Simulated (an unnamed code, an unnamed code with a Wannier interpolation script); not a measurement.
Rows from a G0W0 calculation on AlHO2 (Pmn2_1) (unnamed code; G0W0 on LDA, plane waves, PAW; 6×4×4 mesh, 212 empty bands, screening to 140 eV), in eV. Spin-orbit coupling is left out.

| row | k | band | start | Σx | Σc at the solution | Vxc |
| --- | --- | --- | --- | --- | --- | --- |
| A | Γ | v3 | 5.875 | -26.870 | 4.252 | -21.365 |
| B | Γ | c2 | 15.386 | -5.935 | -4.398 | -11.891 |
| C | Γ | c3 | 15.533 | -7.320 | -4.467 | -13.373 |
| D | Γ | v2 | 6.239 | -26.955 | 4.073 | -21.718 |
| E | Γ | v1 | 6.452 | -26.855 | 4.169 | -21.521 |
| F | Γ | c1 | 12.417 | -11.305 | -3.985 | -16.826 |

Q: Work out each quasiparticle level and how far it moved.

The quasiparticle equation reads E = start + Σx + Σc(E) − Vxc.

| row | E (eV) | shift (eV) |
| --- | --- | --- |
| A | 4.623 | −1.252 |
| B | 16.944 | +1.558 |
| C | 17.119 | +1.586 |
| D | 5.074 | −1.165 |
| E | 5.287 | −1.165 |
| F | 13.953 | +1.536 |

The gap over the computed points goes from 5.97 eV to 8.67 eV.

Limits: not at the basis limit; coarse k mesh.

Run time: 8.7 min on 4 threads of Arm Neoverse V1, shared host (unnamed code, G0W0, LDA, AlHO2, 8 atoms, k-mesh 6×4×4, cutoff 420 eV, 212 empty bands, screening cutoff 140 eV, contour deformation).

[Runs of the session that timed out or met a known fault of the program may be left out.]

[Hosts, paths, dates, database ids (printed as entryN), source tags and the programs' standing remarks are cut or masked in the printed files.]
